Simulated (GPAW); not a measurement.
**ZnWO4 (P2/c): changed settings of a GW run in GPAW**

Aim: change inputs of a GW run on ZnWO4 (P2/c) and see what moves.

Calculated with GPAW 26.7.0; LDA and many-body steps on it, plane waves.

### 1. The structure

The structure is monoclinic, space group P2/c (No. 13). Conventional cell: a = 4.699 Å, b = 5.729 Å, c = 4.937 Å, α = 90.00°, β = 90.61°, γ = 90.00°. Zn has 6 O at 2.03 to 2.23 Å nearest. W has 6 O at 1.80 to 2.14 Å nearest. Nearest to O lie 2 W at 1.92 to 2.14 Å and 1 Zn at 2.03 Å. Nearest to O lie 1 W at 1.80 Å and 2 Zn at 2.09 to 2.23 Å. Farther neighbours and most contacts between anions are not listed.

Coordinates:

```
Zn W O
1.0
     4.69860    0.00000    0.00000
     0.00000    5.72930    0.00000
    -0.05299    0.00000    4.93642
Zn W O
2 2 8
Direct
  0.50000 0.68400 0.25000
  0.50000 0.31600 0.75000
  0.00000 0.18258 0.25000
  0.00000 0.81742 0.75000
  0.21690 0.10510 0.93630
  0.78310 0.10510 0.56370
  0.78310 0.89490 0.06370
  0.21690 0.89490 0.43630
  0.25650 0.37770 0.39960
  0.74350 0.37770 0.10040
  0.74350 0.62230 0.60040
  0.25650 0.62230 0.89960
```

The cell and positions come from the Crystallography Open Database and are kept as given unless a step says otherwise. Spin-orbit coupling is left out unless a step names it.

### 2. Base

This step: GPAW 26.7.0; G0W0 on LDA, plane waves, PAW.

Now the one-shot GW correction: screening in the RPA, then the self-energy of the levels asked for.

run.py

```python
import json
import numpy as np
from gpaw.mpi import world
from gpaw.response.g0w0 import G0W0

gw = G0W0('full.gpw',
    filename='gw',
    kpts=[0, 3],
    bands=(48, 52),
    ecut=50,
    nbands=106,
    integrate_gamma='WS',
    ppa=True)
gw.calculate()
res = {mode: {k: v for k, v in r.items() if k != 'sigma_eskwn'}
       for mode, r in gw.all_results.items()}

if world.rank == 0:
    with open('result.json', 'w') as f:
        json.dump(res, f, default=lambda x: x.tolist())
```

Command:

```
> mpirun -n 4 gpaw python run.py
```

Numbers of over 12 decimals in the logs are rounded to 6 here.

The program printed:

```text
Using integrator: PointIntegrator
FrequencyGridDescriptor(from 0.000+0.000j to 0.000+27.211j eV, 2 points)
Nonperiodic BCs:  [False False False]
Using integrator: PointIntegrator
FrequencyGridDescriptor(from 0.000+0.000j to 0.000+27.211j eV, 2 points)
Nonperiodic BCs:  [False False False]
  ___  _ _ _
 |   || | | |
 | | || | | |
 |__ ||_____|
 |___|

BZ k-points: Symmetries present (total): 2

  [... matrices ...]
32 k-points: 4 x 2 x 4 Monkhorst-Pack grid + [1/8,1/4,1/8]
20 k-points in the irreducible part of the Brillouin zone
       k-points in crystal coordinates                weights
   0:     0.00000000    0.00000000    0.00000000          1/32
   1:     0.00000000    0.00000000    0.25000000          2/32
   2:     0.00000000    0.00000000    0.50000000          1/32
   3:     0.00000000    0.50000000    0.00000000          1/32
   4:     0.00000000    0.50000000    0.25000000          2/32
   5:     0.00000000    0.50000000    0.50000000          1/32
   6:     0.25000000    0.00000000   -0.25000000          2/32
   7:     0.25000000    0.00000000    0.00000000          2/32
   8:     0.25000000    0.00000000    0.25000000          2/32
   9:     0.25000000    0.00000000    0.50000000          2/32
          ...
  19:     0.50000000    0.50000000    0.50000000          1/32

Distributing spins, k-points and bands (1 x 2 x 4) over 4 processes
Number of blocks: 1

Quasi particle states:
k-points (IBZ indices): [0, 3]
Band range: (48, 52)
  [... matrices ...]
Computational parameters:
Plane wave cut-off: 50 eV
Number of bands: 106
Coulomb cutoff: None
Broadening: 0.1 eV

fxc modes: GW
Kernel: RPA
Using Godby-Needs plasmon-pole approximation:
  Fitting energy: i*E0, E0 = 1.000 Hartree
Summing all q:

Calculating screened Coulomb potential
No Coulomb truncation
FrequencyGridDescriptor(from 0.000+0.000j to 0.000+27.211j eV, 2 points)
Removing empty qpoint cache files...

Calculating chi0 body with:
    Ground state adapter containing:
    Number of spins: 1
    Number of kpoints: 32
    Number of irreducible kpoints: 20
    Number of completely occupied states: 50
    Number of partially occupied states: 50
    Occupied states memory: 20.187378 M / cpu

    Linear response parametrization:
    q_c: [0.0, 0.0, 0.0]
    Number of frequency points: 2
    Planewave cutoff: 50.0
    Number of bands: 106
    Number of planewaves: 103
    Broadening (eta): 1e-06
    comm.size: 4
    kncomm.size: 4
    blockcomm.size: 1

    Memory estimate of potentially large arrays:
        chi0_wGG: 0.323761 M / cpu
Integrating chi0 body.

Symmetries of q_c:
    Direct symmetries (Uq -> q): 2
    Indirect symmetries (TUq -> q): 0
In total 2 allowed symmetries.

  [... matrices ...]
20 groups of equivalent kpoints. 37.5% reduction.

Integral kind: response function
Integrating chi0 head and wings.

Symmetries of q_c:
    Direct symmetries (Uq -> q): 2
    Indirect symmetries (TUq -> q): 0
In total 2 allowed symmetries.

  [... matrices ...]
20 groups of equivalent kpoints. 37.5% reduction.

Integral kind: response function wings

Calculating chi0 body with:
    Ground state adapter containing:
    Number of spins: 1
    Number of kpoints: 32
    Number of irreducible kpoints: 20
    Number of completely occupied states: 50
    Number of partially occupied states: 50
    Occupied states memory: 20.187378 M / cpu

[... the further q-points ...]

Results:
f:      Occupation numbers
eps:     KS-eigenvalues [eV]
vxc:     KS vxc [eV]
exx:     Exact exchange [eV]
sigma:   Self-energies [eV]
dsigma:  Self-energy derivatives
Z:       Renormalization factors
qp:      QP-energies [eV]

k-point 0 (0): (0.000, 0.000, 0.000)                GW
band       f     eps     vxc     exx   sigma  dsigma       Z      qp
                                                                   GW
  48   1.000   4.291 -21.291 -26.282   5.143  -0.299   0.770   4.409
  49   1.000   4.318 -22.830 -27.858   4.993  -0.289   0.776   4.290
  50   0.000   7.884 -21.073 -15.824  -2.692  -0.234   0.810   9.956
  51   0.000   8.333 -22.113 -16.416  -3.008  -0.241   0.806  10.500

k-point 1 (3): (0.000, 0.500, 0.000)                GW
band       f     eps     vxc     exx   sigma  dsigma       Z      qp
                                                                   GW
  48   1.000   4.076 -24.847 -30.325   4.969  -0.288   0.776   3.680
  49   1.000   4.572 -24.298 -29.506   5.011  -0.286   0.777   4.418
  50   0.000   7.407 -21.332 -15.769  -3.002  -0.225   0.817   9.499
  51   0.000   8.342 -22.401 -16.611  -3.039  -0.240   0.806  10.560
```

Elapsed: 4 min, on 4 MPI ranks of Intel Xeon Platinum 8259CL at 2.50GHz (Skylake/Cascade Lake), shared host; peak memory 2.5 GiB.

This step gave:

```yaml
g0w0_gap_on_the_points_computed: 5.081 eV
least_direct_g0w0_gap_on_the_computed_points: 5.081 eV
z_at_the_valence_top: 0.7774
z_at_the_conduction_bottom: 0.8165
starting_gap_on_the_mesh: 2.835 eV
k_of_the_valence_top: 0, 0.5, 0
k_of_the_conduction_bottom: 0, 0.5, 0
```

The gap on the mesh goes from 2.84 eV to 5.08 eV, a correction of +2.25 eV.

### 3. Fewer bands

Edit run.py of step 2 so:

```diff
@@ -10,3 +10,3 @@
     ecut=50,
-    nbands=106,
+    nbands=70,
     integrate_gamma='WS',
```

Command:

```
> mpirun -n 4 gpaw python run.py
```

The program printed:

```text
Using integrator: PointIntegrator
FrequencyGridDescriptor(from 0.000+0.000j to 0.000+27.211j eV, 2 points)
Nonperiodic BCs:  [False False False]
Using integrator: PointIntegrator
FrequencyGridDescriptor(from 0.000+0.000j to 0.000+27.211j eV, 2 points)
Nonperiodic BCs:  [False False False]
  ___  _ _ _
 |   || | | |
 | | || | | |
 |__ ||_____|
 |___|

BZ k-points: Symmetries present (total): 2

  [... matrices ...]
32 k-points: 4 x 2 x 4 Monkhorst-Pack grid + [1/8,1/4,1/8]
20 k-points in the irreducible part of the Brillouin zone
       k-points in crystal coordinates                weights
   0:     0.00000000    0.00000000    0.00000000          1/32
   1:     0.00000000    0.00000000    0.25000000          2/32
   2:     0.00000000    0.00000000    0.50000000          1/32
[...]
9:     0.25000000    0.00000000    0.50000000          2/32
          ...
  19:     0.50000000    0.50000000    0.50000000          1/32

Distributing spins, k-points and bands (1 x 2 x 4) over 4 processes
Number of blocks: 1

Quasi particle states:
k-points (IBZ indices): [0, 3]
Band range: (48, 52)
  [... matrices ...]
Computational parameters:
Plane wave cut-off: 50 eV
Number of bands: 70
Coulomb cutoff: None
Broadening: 0.1 eV

fxc modes: GW
Kernel: RPA
Using Godby-Needs plasmon-pole approximation:
  Fitting energy: i*E0, E0 = 1.000 Hartree
Summing all q:

Calculating screened Coulomb potential
No Coulomb truncation
FrequencyGridDescriptor(from 0.000+0.000j to 0.000+27.211j eV, 2 points)
Removing empty qpoint cache files...

Calculating chi0 body with:
    Ground state adapter containing:
    Number of spins: 1
    Number of kpoints: 32
    Number of irreducible kpoints: 20
    Number of completely occupied states: 50
    Number of partially occupied states: 50
[...]
Number of frequency points: 2
    Planewave cutoff: 50.0
    Number of bands: 70
    Number of planewaves: 103
    Broadening (eta): 1e-06
    comm.size: 4
    kncomm.size: 4
    blockcomm.size: 1

    Memory estimate of potentially large arrays:
        chi0_wGG: 0.323761 M / cpu
Integrating chi0 body.

Symmetries of q_c:
    Direct symmetries (Uq -> q): 2
    Indirect symmetries (TUq -> q): 0
In total 2 allowed symmetries.

  [... matrices ...]
20 groups of equivalent kpoints. 37.5% reduction.

Integral kind: response function
Integrating chi0 head and wings.

Symmetries of q_c:
    Direct symmetries (Uq -> q): 2
    Indirect symmetries (TUq -> q): 0
In total 2 allowed symmetries.

  [... matrices ...]
20 groups of equivalent kpoints. 37.5% reduction.

Integral kind: response function wings

Calculating chi0 body with:
    Ground state adapter containing:
    Number of spins: 1
    Number of kpoints: 32
    Number of irreducible kpoints: 20
    Number of completely occupied states: 50
    Number of partially occupied states: 50
    Occupied states memory: 20.187378 M / cpu

    Linear response parametrization:
[... the further q-points ...]

Results:
f:      Occupation numbers
eps:     KS-eigenvalues [eV]
vxc:     KS vxc [eV]
exx:     Exact exchange [eV]
sigma:   Self-energies [eV]
dsigma:  Self-energy derivatives
Z:       Renormalization factors
qp:      QP-energies [eV]

k-point 0 (0): (0.000, 0.000, 0.000)                GW
band       f     eps     vxc     exx   sigma  dsigma       Z      qp
                                                                   GW
  48   1.000   4.291 -21.291 -26.282   5.139  -0.342   0.745   4.402
  49   1.000   4.318 -22.830 -27.858   4.969  -0.323   0.756   4.274
  50   0.000   7.884 -21.073 -15.824  -2.213  -0.259   0.794  10.295
[...]
k-point 1 (3): (0.000, 0.500, 0.000)                GW
band       f     eps     vxc     exx   sigma  dsigma       Z      qp
                                                                   GW
[...]
50   0.000   7.407 -21.332 -15.769  -2.493  -0.250   0.800   9.865
  51   0.000   8.342 -22.401 -16.611  -2.586  -0.270   0.787  10.864
```

It took 1.8 min on 4 MPI ranks; peak memory 2.5 GiB.

Numbers from this step:

| Quantity | Value |
| --- | --- |
| G0W0 gap on the points computed | 5.463 eV |
| least direct G0W0 gap on the computed points | 5.500 eV |
| Z at the valence top | 0.7449 |
| Z at the conduction bottom | 0.8001 |
| starting gap on the mesh | 2.835 eV |
| k of the valence top | 0, 0, 0 |
| k of the conduction bottom | 0, 0.5, 0 |

### 4. Low response cutoff

Edit run.py of step 3 so:

```diff
@@ -9,4 +9,4 @@
     bands=(48, 52),
-    ecut=50,
-    nbands=70,
+    ecut=20,
+    nbands=106,
     integrate_gamma='WS',
```

Command:

```
> mpirun -n 4 gpaw python run.py
```

The program printed:

```text
Using integrator: PointIntegrator
FrequencyGridDescriptor(from 0.000+0.000j to 0.000+27.211j eV, 2 points)
Nonperiodic BCs:  [False False False]
Using integrator: PointIntegrator
FrequencyGridDescriptor(from 0.000+0.000j to 0.000+27.211j eV, 2 points)
Nonperiodic BCs:  [False False False]
  ___  _ _ _
 |   || | | |
 | | || | | |
 |__ ||_____|
 |___|

BZ k-points: Symmetries present (total): 2

  [... matrices ...]
32 k-points: 4 x 2 x 4 Monkhorst-Pack grid + [1/8,1/4,1/8]
20 k-points in the irreducible part of the Brillouin zone
       k-points in crystal coordinates                weights
   0:     0.00000000    0.00000000    0.00000000          1/32
   1:     0.00000000    0.00000000    0.25000000          2/32
   2:     0.00000000    0.00000000    0.50000000          1/32
[...]
9:     0.25000000    0.00000000    0.50000000          2/32
          ...
  19:     0.50000000    0.50000000    0.50000000          1/32

Distributing spins, k-points and bands (1 x 2 x 4) over 4 processes
Number of blocks: 1

Quasi particle states:
k-points (IBZ indices): [0, 3]
Band range: (48, 52)
  [... matrices ...]
Computational parameters:
Plane wave cut-off: 20 eV
Number of bands: 106
Coulomb cutoff: None
Broadening: 0.1 eV

fxc modes: GW
Kernel: RPA
Using Godby-Needs plasmon-pole approximation:
  Fitting energy: i*E0, E0 = 1.000 Hartree
Summing all q:

Calculating screened Coulomb potential
No Coulomb truncation
FrequencyGridDescriptor(from 0.000+0.000j to 0.000+27.211j eV, 2 points)
Removing empty qpoint cache files...

Calculating chi0 body with:
    Ground state adapter containing:
    Number of spins: 1
    Number of kpoints: 32
    Number of irreducible kpoints: 20
    Number of completely occupied states: 50
    Number of partially occupied states: 50
[...]
q_c: [0.0, 0.0, 0.0]
    Number of frequency points: 2
    Planewave cutoff: 20.0
    Number of bands: 106
    Number of planewaves: 29
    Broadening (eta): 1e-06
    comm.size: 4
    kncomm.size: 4
    blockcomm.size: 1

    Memory estimate of potentially large arrays:
        chi0_wGG: 0.025665 M / cpu
Integrating chi0 body.

Symmetries of q_c:
    Direct symmetries (Uq -> q): 2
    Indirect symmetries (TUq -> q): 0
In total 2 allowed symmetries.

  [... matrices ...]
20 groups of equivalent kpoints. 37.5% reduction.

Integral kind: response function
Integrating chi0 head and wings.

Symmetries of q_c:
    Direct symmetries (Uq -> q): 2
    Indirect symmetries (TUq -> q): 0
In total 2 allowed symmetries.

  [... matrices ...]
20 groups of equivalent kpoints. 37.5% reduction.

Integral kind: response function wings

Calculating chi0 body with:
    Ground state adapter containing:
    Number of spins: 1
    Number of kpoints: 32
    Number of irreducible kpoints: 20
    Number of completely occupied states: 50
    Number of partially occupied states: 50
    Occupied states memory: 20.187378 M / cpu

[... the further q-points ...]

Results:
f:      Occupation numbers
eps:     KS-eigenvalues [eV]
vxc:     KS vxc [eV]
exx:     Exact exchange [eV]
sigma:   Self-energies [eV]
dsigma:  Self-energy derivatives
Z:       Renormalization factors
qp:      QP-energies [eV]

k-point 0 (0): (0.000, 0.000, 0.000)                GW
band       f     eps     vxc     exx   sigma  dsigma       Z      qp
                                                                   GW
  48   1.000   4.291 -21.291 -26.282   4.285  -0.244   0.804   3.724
  49   1.000   4.318 -22.830 -27.858   4.177  -0.237   0.808   3.630
  50   0.000   7.884 -21.073 -15.824  -2.922  -0.212   0.825   9.804
[...]
k-point 1 (3): (0.000, 0.500, 0.000)                GW
band       f     eps     vxc     exx   sigma  dsigma       Z      qp
                                                                   GW
[...]
50   0.000   7.407 -21.332 -15.769  -3.038  -0.207   0.828   9.499
  51   0.000   8.342 -22.401 -16.611  -3.189  -0.218   0.821  10.477
```

Elapsed: 3.9 min, on 4 MPI ranks; peak memory 2.5 GiB.

Numbers from this step:

* G0W0 gap on the points computed: 5.775 eV
* least direct G0W0 gap on the computed points: 5.796 eV
* Z at the valence top: 0.8037
* Z at the conduction bottom: 0.8283
* starting gap on the mesh: 2.835 eV
* k of the valence top: 0, 0, 0
* k of the conduction bottom: 0, 0.5, 0

### 5. Fit frequency of the plasmon pole

Edit run.py of step 4 so:

```diff
@@ -9,6 +9,7 @@
     bands=(48, 52),
-    ecut=20,
+    ecut=50,
     nbands=106,
     integrate_gamma='WS',
-    ppa=True)
+    ppa=True,
+    E0=5.0)
 gw.calculate()
```

Command:

```
> mpirun -n 4 gpaw python run.py
```

The program printed:

```text
Using integrator: PointIntegrator
FrequencyGridDescriptor(from 0.000+0.000j to 0.000+5.000j eV, 2 points)
Nonperiodic BCs:  [False False False]
Using integrator: PointIntegrator
FrequencyGridDescriptor(from 0.000+0.000j to 0.000+5.000j eV, 2 points)
Nonperiodic BCs:  [False False False]
  ___  _ _ _
 |   || | | |
 | | || | | |
 |__ ||_____|
 |___|

BZ k-points: Symmetries present (total): 2

  [... matrices ...]
32 k-points: 4 x 2 x 4 Monkhorst-Pack grid + [1/8,1/4,1/8]
20 k-points in the irreducible part of the Brillouin zone
[...]
GW
  48   1.000   4.291 -21.291 -26.282   5.128  -0.388   0.721   4.390
  49   1.000   4.318 -22.830 -27.858   4.965  -0.375   0.727   4.272
  50   0.000   7.884 -21.073 -15.824  -2.741  -0.305   0.766   9.806
[...]
k-point 1 (3): (0.000, 0.500, 0.000)                GW
band       f     eps     vxc     exx   sigma  dsigma       Z      qp
                                                                   GW
[...]
50   0.000   7.407 -21.332 -15.769  -3.032  -0.293   0.773   9.366
  51   0.000   8.342 -22.401 -16.611  -3.124  -0.317   0.759  10.366
```

Wall time 3.8 min (4 MPI ranks); peak memory 2.5 GiB.

This step gave:

```
G0W0 gap on the points computed              : 4.972 eV
least direct G0W0 gap on the computed points : 4.972 eV
starting gap on the mesh                     : 2.835 eV
k of the valence top                         : 0, 0.5, 0
k of the conduction bottom                   : 0, 0.5, 0
```

Against G0W0 in GPAW (4×2×4 mesh, 106 bands, screening to 50 eV, Godby-Needs plasmon pole), the gap moves by −0.109 eV.

### 6. Bands and relbands together

Edit run.py of step 5 so:

```diff
@@ -13,3 +13,3 @@
     ppa=True,
-    E0=5.0)
+    relbands=(-1, 1))
 gw.calculate()
```

Command:

```
> mpirun -n 4 gpaw python run.py
```

The program printed:

```text
Using integrator: PointIntegrator
FrequencyGridDescriptor(from 0.000+0.000j to 0.000+27.211j eV, 2 points)
Nonperiodic BCs:  [False False False]
Using integrator: PointIntegrator
FrequencyGridDescriptor(from 0.000+0.000j to 0.000+27.211j eV, 2 points)
Nonperiodic BCs:  [False False False]

--- the script ended with ---
ValueError: Use bands or relbands!
```

Wall time 13 s (4 MPI ranks); peak memory 0.68 GiB.

The run stopped with an error after 13 s.

The program's words: ValueError: Use bands or relbands!

The fault put into this input: bands and relbands together.

### 7. Unknown kernel

This step: G0W0 with a vertex from the B3LYP kernel on LDA, plane waves, PAW.

Edit run.py of step 6 so:

```diff
@@ -13,3 +13,3 @@
     ppa=True,
-    relbands=(-1, 1))
+    xc='B3LYP')
 gw.calculate()
```

Command:

```
> mpirun -n 4 gpaw python run.py
```

The program printed:

```text
Using integrator: PointIntegrator
FrequencyGridDescriptor(from 0.000+0.000j to 0.000+27.211j eV, 2 points)
Nonperiodic BCs:  [False False False]
Using integrator: PointIntegrator
FrequencyGridDescriptor(from 0.000+0.000j to 0.000+27.211j eV, 2 points)
Nonperiodic BCs:  [False False False]

--- the script ended with ---
AttributeError: 'XCFlags' object has no attribute 'xc'
```

Run time: 13 s. Hardware: 4 MPI ranks; peak memory 0.68 GiB.

The run stopped with an error after 13 s.

The program's words: AttributeError: 'XCFlags' object has no attribute 'xc'

The fault put into this input: unknown kernel.

### 8. Side by side

Times are wall times on 4 MPI ranks of Intel Xeon Platinum 8259CL at 2.50GHz (Skylake/Cascade Lake), shared host, good to a factor of about two.

```csv
run,mesh,bands,screening cutoff (eV),DFT gap (eV),gap on the mesh (eV),direct (eV),time
base,4×2×4,106,50,2.835,5.081,5.081,4 min
fewer bands,4×2×4,70,50,2.835,5.463,5.500,1.8 min
low response cutoff,4×2×4,106,20,2.835,5.775,5.796,3.9 min
fit frequency of the plasmon pole,4×2×4,106,50,2.835,4.972,4.972,3.8 min
```

### 9. Outcome

```
base                              : 5.081 eV
fewer bands                       : 5.463 eV
low response cutoff               : 5.775 eV
fit frequency of the plasmon pole : 4.972 eV
known limits                      : not at the basis limit; d shell near the gap, gap tends to lie low; no spin-orbit coupling; coarse k mesh
```

Fewer bands: +0.382 eV against base (keys changed: nbands). Low response cutoff: +0.695 eV against base (keys changed: ecut_chi). Fit frequency of the plasmon pole: −0.109 eV against base (keys changed: E0). Bands and cutoff are finite, so the gap is not at the basis limit. The miss can reach some tenths of an eV and take either sign; the mesh is an error of its own. These stock PAW sets were not made for GW; the filled d or f shell of W lies in the frozen core, which bears on start and correction. In the G0W0 runs levels were corrected at 2 k points alone, so a gap called «on the mesh» is the least over those, and an edge elsewhere would be missed. The 4×2×4 mesh is coarse for this cell, which bears on the long-range parts of exchange and screening. A d shell, filled or nearly so, lies near the gap. One-shot GW converges very slowly in bands there, not always from below, and on a semilocal start the gap tends to come out low; starts rich in exact exchange can overshoot instead. The many-body steps are scalar-relativistic: spin-orbit coupling is not in them.

[Paths, hosts, dates, memory and timing lines, banners, echoed tables and standing remarks are left out of the program output.]

[Logs are printed without paths, hosts, clocks, repeated set-up lines and the standing remarks that a program may print on its own settings, such as how far it seeks lower states.]

[Runs of the session that timed out or met a known fault of the program may be left out.]

[Hosts, paths, dates, database ids (printed as entryN), source tags and the programs' standing remarks are cut or masked in the printed files.]
